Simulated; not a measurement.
# A low-energy model for LiMnO2 (C2/m): bands, U and J

Wanted: the parameters of a Hubbard-Kanamori model for LiMnO2 (C2/m).

Main program and level: unnamed code; non-magnetic LDA, then constrained RPA, plane waves, PAW.

This is a report of a sequence of runs, with most program output left out.

### Step 1. The starting structure

The structure is monoclinic, space group C2/m (No. 12). The conventional cell has a = 5.441 Å, b = 2.810 Å, c = 5.358 Å, α = 90.00°, β = 116.23°, γ = 90.00°. Li has 6 O at 2.09 to 2.26 Å nearest. Mn has 6 O at 1.92 to 2.33 Å nearest. Nearest to O lie 3 Mn at 1.92 to 2.33 Å and 3 Li at 2.09 to 2.26 Å. Farther neighbours and most contacts between anions are not listed.

Coordinates:

```cif
data_structure
_symmetry_space_group_name_H-M 'C2/m'
_symmetry_Int_Tables_number 12
_cell_length_a 5.4407
_cell_length_b 2.8099
_cell_length_c 5.3578
_cell_angle_alpha 90.000
_cell_angle_beta 116.226
_cell_angle_gamma 90.000
_cell_volume 73.48
loop_
_atom_site_label
_atom_site_type_symbol
_atom_site_symmetry_multiplicity
_atom_site_Wyckoff_symbol
_atom_site_fract_x
_atom_site_fract_y
_atom_site_fract_z
_atom_site_occupancy
Li1 Li 2 d 0.00000 0.50000 0.50000 1
Mn1 Mn 2 a 0.00000 0.00000 0.00000 1
O1 O 4 i 0.27363 0.00000 0.76623 1
```

The cell and positions are those that the Materials Project relaxed with its own functionals (PBE, PBE+U or r2SCAN), kept fixed. The program's search for lower electronic states was switched off, so nothing shows that the state found is the lowest. The default PAW set here is soft_2. Its files were made with PBE.

### Step 2. LDA bands and orbital weights

This step: DFT, LDA, plane waves, PAW.

File input.yaml:

```yaml
crystal:
  lattice:
    - [1.95366162, -0.03321969, -2.35719492]
    - [-0.03321969, 1.95366162, -2.35719492]
    - [2.10909034, 2.10909034, 4.45078854]
  atoms:
    - { symbol: Li, position: [0.5, 0.5, 0.5] }
    - { symbol: Mn, position: [0.0, 0.0, 0.0] }
    - { symbol: O, position: [0.72637246, 0.72637246, 0.23376538] }
    - { symbol: O, position: [0.27362754, 0.27362754, 0.76623462] }
kpoints:
  mp_grid: { grid: [8, 8, 8] }
  band_path:
    path:
      - [[0.0, 0.0, 0.0], [-0.33286236, 0.33286236, 0.0]]
      - [[-0.66713764, -0.33286236, 0.0], [-0.5, -0.5, 0.0], [0.0, 0.0, 0.0], [-0.5, -0.5, 0.5], [-0.70432254, -0.29567746, 0.5]]
      - [[-0.29567746, 0.29567746, 0.5], [0.0, 0.0, 0.5], [0.0, 0.0, 0.0]]
      - [[-0.5, 0.0, 0.5], [0.0, 0.0, 0.0], [-0.5, 0.0, 0.0]]
    npoints: 10
hamiltonian:
  xc: lda
scf:
  occupations: { method: gaussian, width: 0.08 }
  n_extra_bands: 19
  max_iter: 150
  lower_state_search: "off"
output:
  eigenvalues: true
  fatbands: true
  write_density: true
  write_potential: true
  elf: true
  volumetric_format: npy
```

Command:

```sh
dft run input.yaml --threads 8 --pin off --max-ram 14745MiB --backend cpu --events-out ev --progress --plain --runs-dir out
```

Run time: 1.8 s. Hardware: 8 threads of Arm Neoverse V2, shared host; peak memory 0.47 GiB.

Electronic bands along the path, in eV, zero at the Fermi level:

| point | band 12 | band 13 | band 14 | band 15 | band 16 | band 17 | band 18 | band 19 |
| --- | --- | --- | --- | --- | --- | --- | --- | --- |
| Γ | -2.89 | -2.83 | -0.97 | -0.72 | -0.13 | 0.64 | 2.44 | 4.32 |
| halfway | -4.35 | -3.56 | -0.61 | -0.03 | 0.11 | 0.28 | 2.24 | 6.56 |
| C | -4.19 | -3.88 | -0.50 | 0.00 | 0.00 | 0.82 | 2.14 | 8.78 |
| jump to C2 | -4.19 | -3.88 | -0.50 | 0.00 | 0.00 | 0.82 | 2.14 | 8.78 |
| halfway | -4.49 | -3.42 | -0.51 | -0.09 | 0.07 | 1.08 | 2.05 | 7.10 |
| Y2 | -3.69 | -3.64 | -1.08 | -0.07 | 0.26 | 1.25 | 2.53 | 6.08 |
| halfway | -3.27 | -3.22 | -0.77 | -0.33 | 0.17 | 0.72 | 2.35 | 5.82 |
| Γ | -2.89 | -2.83 | -0.97 | -0.72 | -0.13 | 0.64 | 2.44 | 4.32 |
| halfway | -3.21 | -3.16 | -0.77 | -0.32 | 0.23 | 0.63 | 2.35 | 5.71 |
| M2 | -3.80 | -3.38 | -0.83 | -0.07 | 0.28 | 1.05 | 2.31 | 7.67 |
| halfway | -4.72 | -4.24 | -0.27 | 0.05 | 0.06 | 1.00 | 2.08 | 8.10 |
| D | -4.54 | -4.46 | -0.72 | 0.05 | 0.15 | 0.84 | 2.15 | 8.24 |
| jump to D2 | -4.54 | -4.46 | -0.72 | 0.05 | 0.15 | 0.84 | 2.15 | 8.24 |
| halfway | -4.27 | -3.63 | -0.68 | -0.27 | 0.19 | 0.41 | 1.77 | 7.40 |
| A | -2.99 | -2.95 | -0.89 | -0.71 | -0.19 | 0.78 | 2.43 | 5.44 |
| halfway | -2.93 | -2.92 | -0.92 | -0.71 | -0.15 | 0.72 | 2.43 | 4.82 |
| Γ | -2.89 | -2.83 | -0.97 | -0.72 | -0.13 | 0.64 | 2.44 | 4.32 |
| jump to L2 | -4.55 | -3.78 | -1.27 | -0.12 | 0.19 | 1.11 | 2.56 | 5.82 |
| halfway | -3.80 | -3.14 | -0.77 | -0.08 | -0.02 | 0.57 | 2.03 | 5.85 |
| Γ | -2.89 | -2.83 | -0.97 | -0.72 | -0.13 | 0.64 | 2.44 | 4.32 |
| halfway | -3.78 | -3.33 | -0.72 | -0.04 | 0.03 | 0.50 | 1.98 | 6.29 |
| V2 | -4.38 | -3.73 | -1.05 | -0.12 | 0.21 | 0.90 | 2.16 | 8.15 |

Of the projections kept (Mn 3d, O 2p), the largest for each band there; the rest of the weight can lie on other orbitals:

| point | band 12 | band 13 | band 14 | band 15 | band 16 | band 17 | band 18 | band 19 |
| --- | --- | --- | --- | --- | --- | --- | --- | --- |
| Γ | O 2p 0.99 | O 2p 0.99 | Mn 3d 0.96 | Mn 3d 1.00 | Mn 3d 0.80 | Mn 3d 0.54 | Mn 3d 0.58 | Mn 3d 0.09 |
| C | O 2p 0.79 | O 2p 0.88 | Mn 3d 0.94 | Mn 3d 0.85 | Mn 3d 0.82 | Mn 3d 0.74 | Mn 3d 0.65 | O 2p 0.03 |
| C2 | O 2p 0.79 | O 2p 0.88 | Mn 3d 0.94 | Mn 3d 0.85 | Mn 3d 0.82 | Mn 3d 0.74 | Mn 3d 0.65 | O 2p 0.03 |
| Y2 | O 2p 0.98 | O 2p 0.98 | Mn 3d 0.85 | Mn 3d 1.00 | Mn 3d 0.88 | Mn 3d 0.65 | Mn 3d 0.58 | - |
| Γ | O 2p 0.99 | O 2p 0.99 | Mn 3d 0.96 | Mn 3d 1.00 | Mn 3d 0.80 | Mn 3d 0.54 | Mn 3d 0.58 | Mn 3d 0.09 |
| M2 | O 2p 0.96 | O 2p 0.98 | Mn 3d 0.85 | Mn 3d 1.00 | Mn 3d 0.86 | Mn 3d 0.72 | Mn 3d 0.60 | O 2p 0.07 |

Electrostatic potential energy in the ac plane of the conventional cell at fractional y = 0.500, with atoms of Li and Mn and O within 0.2 Å of it. With pseudopotentials it is smooth inside the atoms' cores, unlike the true potential.

Ten even steps from '_' (-43 eV) to '@' (13 eV), each cell a mean:
```
@@@@@@@@%%==____..++%%@@@@@@@@
@@@@@@@@%%++::::++%%@@**==**@@
@@@@@@@@@@%%####@@@@++..__==@@
@@@@@@@@@@@@@@@@@@%%--__..##@@
%%%%@@@@@@@@@@@@@@%%====##@@@@
++**%%@@@@@@@@@@@@@@@@@@@@@@##
::++%%@@@@@@@@@@@@@@@@@@@@##==
==##@@@@@@@@@@@@@@@@@@@@@@**==
##@@@@%%##%%@@@@@@@@@@@@@@##**
@@@@**::::**@@@@@@@@@@@@@@@@@@
@@%%::__..**@@@@@@@@@@@@@@@@@@
@@##::..++@@%%**++++%%@@@@@@@@
@@%%**##@@%%++..__::##@@@@@@@@
@@@@@@@@@@**..____::##@@@@@@@@
```
Columns run along a (5.4 Å; values clipped at the 3rd and 97th percentile), rows up along c (5.4 Å), edges of the conventional cell, whose origin can differ from the input's. Atoms in or near the plane, at fractional coordinates: Li at (0.00, 0.50), Mn at (0.50, 0.00), O at (0.77, 0.77), O at (0.23, 0.23).

Valence density in the ac plane of the conventional cell at fractional y = 0.500, with atoms of Li and Mn and O within 0.2 Å of it. It is the smooth field of the valence electrons, not physical close to the nuclei.

Ten steps, logarithmic in the rise over the least value, from '0' (0 e/Å³) to '9' (22 e/Å³), each cell a mean:
```
100015897411222
100014663124542
000012221246752
000000001367641
000000001355410
430000000222102
750000000000016
620011000000036
101343100000012
014664200000000
136764101110000
146652134321000
134321478630000
111113799620011
```
Columns run along a (5.4 Å), rows up along c (5.4 Å), edges of the conventional cell, whose origin can differ from the input's. Atoms in or near the plane, at fractional coordinates: Li at (0.00, 0.50), Mn at (0.50, 0.00), O at (0.77, 0.77), O at (0.23, 0.23).

### Step 3. Constrained RPA: Mn t2g, bands v2 to c1, 8×8×4 mesh, medium accuracy

Constrained RPA screens the interaction with every transition except those inside the target bands, which a later many-body model would treat itself.

This step: constrained RPA on LDA, plane waves, PAW.

input.yaml, the sections that differ from step 2:

```yaml
kpoints:
  mp_grid: { grid: [8, 8, 8] }
output:
  crpa:
    kmesh: [8, 8, 4]
    target_bands: [v2, c1]
    projections: [{ species: Mn, l: d, shell: 3, orbitals: [dxz, dyz, dxy] }]
  local_orbitals:
    kmesh: [8, 8, 4]
    orbitals: [{ species: Mn, l: d, shell: 3, orbitals: [dxz, dyz, dxy] }]
    window: { bands: [v2, c1] }
    seedname: lo
# crystal, hamiltonian, scf: as in step 2
```

Elapsed: 6.9 min, on 8 threads; peak memory 0.61 GiB.

Numbers from this step:

- U: 1.803 eV
- U prime (inter-orbital): 0.9935 eV
- J: 0.3827 eV
- bare V: 17.17 eV
- bare J: 0.5919 eV
- stated bound on U: 0.001834 eV
- U over bare V: 0.1050
- electrons in the window: 4.000
- head of the constrained inverse dielectric matrix: 0.08842
- least eigenvalue of the projection's overlap: 0.4995
- target functions: 3
- bands in the sums: 32
- r.m.s. miss of the model bands: 0.005160 eV
- width of the target bands: 1.600 eV
- weight of the projected orbitals in the window: 0.8767

On the Mn t2g shell, screening brings the on-site interaction from 17.2 eV down to U = 1.80 eV.

Kanamori averages over each shell's functions. Crpa shells, by row:

| site | element | shell | orbitals | U (eV) | U' (eV) | J (eV) | bare V (eV) | bare V' (eV) | bare J (eV) | bound on U (eV) |
| --- | --- | --- | --- | --- | --- | --- | --- | --- | --- | --- |
| 2 | Mn | 3D | 3 | 1.803 | 0.9935 | 0.3827 | 17.17 | 15.89 | 0.5919 | 0.001834 |

Density-density elements U_iijj, eV. U matrix, by row:

| orbital | Mn2 dxz | Mn2 dyz | Mn2 dxy |
| --- | --- | --- | --- |
| Mn2 dxz | 1.815 | 0.969 | 1.006 |
| Mn2 dyz | 0.969 | 1.815 | 1.006 |
| Mn2 dxy | 1.006 | 1.006 | 1.78 |

Exchange elements U_ijji, eV. J matrix, by row:

| orbital | Mn2 dxz | Mn2 dyz | Mn2 dxy |
| --- | --- | --- | --- |
| Mn2 dxz | - | 0.397 | 0.376 |
| Mn2 dyz | 0.397 | - | 0.376 |
| Mn2 dxy | 0.376 | 0.376 | - |

Projected local orbitals of the target window. The electronic bands at the labelled points (eV, zero at the Fermi level; # counts the bands kept):

| point | #1 | #2 | #3 |
| --- | --- | --- | --- |
| Γ | -0.97 | -0.72 | -0.13 |
| halfway | -0.62 | -0.05 | 0.08 |
| C | -0.51 | -0.01 | 0.00 |
| jump to C2 | -0.51 | -0.01 | 0.00 |
| halfway | -0.52 | -0.09 | 0.09 |
| Y2 | -1.08 | -0.07 | 0.26 |
| halfway | -0.77 | -0.33 | 0.17 |
| Γ | -0.97 | -0.72 | -0.13 |
| halfway | -0.77 | -0.32 | 0.23 |
| M2 | -0.83 | -0.07 | 0.28 |
| halfway | -0.27 | 0.05 | 0.06 |
| D | -0.72 | 0.05 | 0.16 |
| jump to D2 | -0.72 | 0.05 | 0.16 |
| halfway | -0.68 | -0.27 | 0.18 |
| A | -0.89 | -0.71 | -0.19 |
| halfway | -0.92 | -0.71 | -0.15 |
| Γ | -0.97 | -0.72 | -0.13 |
| jump to L2 | -1.27 | -0.12 | 0.19 |
| halfway | -0.77 | -0.08 | -0.02 |
| Γ | -0.97 | -0.72 | -0.13 |
| halfway | -0.72 | -0.04 | 0.03 |
| V2 | -1.05 | -0.12 | 0.21 |

The same for Kohn-Sham, solved directly:

| point | #1 | #2 | #3 |
| --- | --- | --- | --- |
| Γ | -0.97 | -0.72 | -0.13 |
| C | -0.50 | 0.00 | 0.00 |
| C2 | -0.50 | 0.00 | 0.00 |
| Y2 | -1.08 | -0.07 | 0.26 |
| Γ | -0.97 | -0.72 | -0.13 |
| M2 | -0.83 | -0.07 | 0.28 |
| D | -0.72 | 0.05 | 0.15 |
| D2 | -0.72 | 0.05 | 0.15 |
| A | -0.89 | -0.71 | -0.19 |
| Γ | -0.97 | -0.72 | -0.13 |
| L2 | -1.27 | -0.12 | 0.19 |
| Γ | -0.97 | -0.72 | -0.13 |
| V2 | -1.05 | -0.12 | 0.21 |

Onsite levels, by row:

| orbital | level less Fermi level (eV) |
| --- | --- |
| Mn2 dxz | -0.2882 |
| Mn2 dyz | -0.2882 |
| Mn2 dxy | -0.2007 |

Largest distinct elements between sites. Hoppings, by row:

| from | to | cell | distance (Å) | t (eV) |
| --- | --- | --- | --- | --- |
| Mn2 dxy | Mn2 dxy | 1 -1 0 | 2.81 | -0.1963 |
| Mn2 dyz | Mn2 dyz | 0 -1 0 | 3.062 | -0.1858 |
| Mn2 dxz | Mn2 dyz | -1 1 0 | 2.81 | 0.1548 |
| Mn2 dxy | Mn2 dxy | 2 -2 0 | 5.62 | -0.0886 |
| Mn2 dyz | Mn2 dyz | -1 1 0 | 2.81 | 0.0838 |
| Mn2 dxy | Mn2 dxz | 0 -1 0 | 3.062 | 0.0641 |
| Mn2 dxz | Mn2 dxz | 0 1 0 | 3.062 | 0.0501 |
| Mn2 dyz | Mn2 dyz | 0 -2 0 | 6.123 | -0.0474 |
| Mn2 dyz | Mn2 dxz | 1 1 0 | 5.441 | -0.0401 |
| Mn2 dxy | Mn2 dxy | 0 -1 0 | 3.062 | 0.0293 |
| Mn2 dxy | Mn2 dxy | -1 -1 -1 | 5.705 | -0.0288 |
| Mn2 dxz | Mn2 dyz | 2 -2 0 | 5.62 | -0.0209 |

### Step 4. Constrained RPA: Mn d, bands v2 to c3, 8×8×4 mesh, medium accuracy

input.yaml, the sections that differ from step 3:

```yaml
output:
  crpa:
    kmesh: [8, 8, 4]
    target_bands: [v2, c3]
    projections: [{ species: Mn, l: d, shell: 3 }]
  local_orbitals:
    kmesh: [8, 8, 4]
    orbitals: [{ species: Mn, l: d, shell: 3 }]
    window: { bands: [v2, c3] }
    seedname: lo
# crystal, kpoints, hamiltonian, scf: as in step 3
```

Run time: 10 min. Hardware: 8 threads; peak memory 0.65 GiB.

This step gave:

```yaml
u: 4.361 eV
u_prime_inter_orbital: 3.397 eV
j: 0.4636 eV
bare_v: 18.35 eV
bare_j: 0.5916 eV
stated_bound_on_u: 0.01121 eV
u_over_bare_v: 0.2376
electrons_in_the_window: 4.000
head_of_the_constrained_inverse_dielectric_matrix: 0.2337
least_eigenvalue_of_the_projection_s_overlap: 0.5290
target_functions: 5
bands_in_the_sums: 36
r_m_s_miss_of_the_model_bands: 0.001829 eV
width_of_the_target_bands: 3.834 eV
weight_of_the_projected_orbitals_in_the_window: 0.7776
```

On the Mn d shell, screening brings the on-site interaction from 18.4 eV down to U = 4.36 eV.

Kanamori averages over each shell's functions. Crpa shells, by row:

| site | element | shell | orbitals | U (eV) | U' (eV) | J (eV) | bare V (eV) | bare V' (eV) | bare J (eV) | bound on U (eV) |
| --- | --- | --- | --- | --- | --- | --- | --- | --- | --- | --- |
| 2 | Mn | 3D | 5 | 4.361 | 3.397 | 0.4636 | 18.35 | 17.04 | 0.5916 | 0.01121 |

Density-density elements U_iijj, eV. U matrix, by row:

| orbital | Mn2 dz2 | Mn2 dxz | Mn2 dyz | Mn2 dx2-y2 | Mn2 dxy |
| --- | --- | --- | --- | --- | --- |
| Mn2 dz2 | 4.092 | 3.559 | 3.559 | 2.992 | 3.167 |
| Mn2 dxz | 3.559 | 4.627 | 3.525 | 3.286 | 3.504 |
| Mn2 dyz | 3.559 | 3.525 | 4.627 | 3.286 | 3.504 |
| Mn2 dx2-y2 | 2.992 | 3.286 | 3.286 | 3.955 | 3.583 |
| Mn2 dxy | 3.167 | 3.504 | 3.504 | 3.583 | 4.502 |

Exchange elements U_ijji, eV. J matrix, by row:

| orbital | Mn2 dz2 | Mn2 dxz | Mn2 dyz | Mn2 dx2-y2 | Mn2 dxy |
| --- | --- | --- | --- | --- | --- |
| Mn2 dz2 | - | 0.382 | 0.382 | 0.495 | 0.531 |
| Mn2 dxz | 0.382 | - | 0.531 | 0.475 | 0.532 |
| Mn2 dyz | 0.382 | 0.531 | - | 0.475 | 0.532 |
| Mn2 dx2-y2 | 0.495 | 0.475 | 0.475 | - | 0.302 |
| Mn2 dxy | 0.531 | 0.532 | 0.532 | 0.302 | - |

Projected local orbitals of the target window. Electronic bands along the path, in eV, zero at the Fermi level; # counts the bands kept:

| point | #1 | #2 | #3 | #4 | #5 |
| --- | --- | --- | --- | --- | --- |
| Γ | -0.97 | -0.72 | -0.13 | 0.64 | 2.44 |
| halfway | -0.61 | -0.03 | 0.10 | 0.28 | 2.24 |
| C | -0.50 | 0.00 | 0.00 | 0.81 | 2.14 |
| jump to C2 | -0.50 | 0.00 | 0.00 | 0.81 | 2.14 |
| halfway | -0.51 | -0.09 | 0.07 | 1.08 | 2.05 |
| Y2 | -1.08 | -0.07 | 0.26 | 1.25 | 2.53 |
| halfway | -0.77 | -0.33 | 0.17 | 0.72 | 2.35 |
| Γ | -0.97 | -0.72 | -0.13 | 0.64 | 2.44 |
| halfway | -0.77 | -0.32 | 0.23 | 0.63 | 2.35 |
| M2 | -0.83 | -0.07 | 0.28 | 1.05 | 2.31 |
| halfway | -0.27 | 0.05 | 0.06 | 1.00 | 2.08 |
| D | -0.72 | 0.05 | 0.15 | 0.83 | 2.15 |
| jump to D2 | -0.72 | 0.05 | 0.15 | 0.83 | 2.15 |
| halfway | -0.68 | -0.27 | 0.19 | 0.41 | 1.78 |
| A | -0.89 | -0.71 | -0.19 | 0.78 | 2.43 |
| halfway | -0.92 | -0.71 | -0.15 | 0.72 | 2.43 |
| Γ | -0.97 | -0.72 | -0.13 | 0.64 | 2.44 |
| jump to L2 | -1.27 | -0.12 | 0.19 | 1.11 | 2.56 |
| halfway | -0.77 | -0.08 | -0.02 | 0.57 | 2.03 |
| Γ | -0.97 | -0.72 | -0.13 | 0.64 | 2.44 |
| halfway | -0.72 | -0.04 | 0.03 | 0.50 | 1.98 |
| V2 | -1.05 | -0.12 | 0.21 | 0.90 | 2.16 |

The same for Kohn-Sham, solved directly:

| point | #1 | #2 | #3 | #4 | #5 |
| --- | --- | --- | --- | --- | --- |
| Γ | -0.97 | -0.72 | -0.13 | 0.64 | 2.44 |
| C | -0.50 | 0.00 | 0.00 | 0.82 | 2.14 |
| C2 | -0.50 | 0.00 | 0.00 | 0.82 | 2.14 |
| Y2 | -1.08 | -0.07 | 0.26 | 1.25 | 2.53 |
| Γ | -0.97 | -0.72 | -0.13 | 0.64 | 2.44 |
| M2 | -0.83 | -0.07 | 0.28 | 1.05 | 2.31 |
| D | -0.72 | 0.05 | 0.15 | 0.84 | 2.15 |
| D2 | -0.72 | 0.05 | 0.15 | 0.84 | 2.15 |
| A | -0.89 | -0.71 | -0.19 | 0.78 | 2.43 |
| Γ | -0.97 | -0.72 | -0.13 | 0.64 | 2.44 |
| L2 | -1.27 | -0.12 | 0.19 | 1.11 | 2.56 |
| Γ | -0.97 | -0.72 | -0.13 | 0.64 | 2.44 |
| V2 | -1.05 | -0.12 | 0.21 | 0.90 | 2.16 |

Onsite levels, by row:

| orbital | level less Fermi level (eV) |
| --- | --- |
| Mn2 dz2 | 0.5447 |
| Mn2 dxz | -0.2158 |
| Mn2 dyz | -0.2158 |
| Mn2 dx2-y2 | 2.144 |
| Mn2 dxy | -0.1094 |

Largest distinct elements between sites. Hoppings, by row:

| from | to | cell | distance (Å) | t (eV) |
| --- | --- | --- | --- | --- |
| Mn2 dz2 | Mn2 dxy | 1 -1 0 | 2.81 | 0.199 |
| Mn2 dxy | Mn2 dxy | 1 -1 0 | 2.81 | -0.193 |
| Mn2 dxz | Mn2 dyz | 1 -1 0 | 2.81 | 0.1842 |
| Mn2 dyz | Mn2 dyz | 0 -1 0 | 3.062 | -0.1778 |
| Mn2 dz2 | Mn2 dyz | 0 -1 0 | 3.062 | -0.1537 |
| Mn2 dx2-y2 | Mn2 dx2-y2 | -2 2 0 | 5.62 | 0.1045 |
| Mn2 dz2 | Mn2 dz2 | 1 0 0 | 3.062 | -0.0994 |
| Mn2 dx2-y2 | Mn2 dxz | -1 0 0 | 3.062 | -0.0949 |
| Mn2 dyz | Mn2 dyz | -1 1 0 | 2.81 | 0.0858 |
| Mn2 dxz | Mn2 dxz | 0 1 0 | 3.062 | 0.0634 |
| Mn2 dxy | Mn2 dxy | 2 -2 0 | 5.62 | -0.0472 |
| Mn2 dx2-y2 | Mn2 dx2-y2 | -1 -1 -1 | 5.705 | 0.043 |

[end of part 1 of 2]

[Paths, hosts, dates, memory and timing lines, banners, echoed tables and standing remarks are left out of the program output.]

[Logs are printed without paths, hosts, clocks, repeated set-up lines and the standing remarks that a program may print on its own settings, such as how far it seeks lower states.]

[Runs of the session that timed out or met a known fault of the program may be left out.]

[Hosts, paths, dates, database ids (printed as entryN), source tags and the programs' standing remarks are cut or masked in the printed files.]
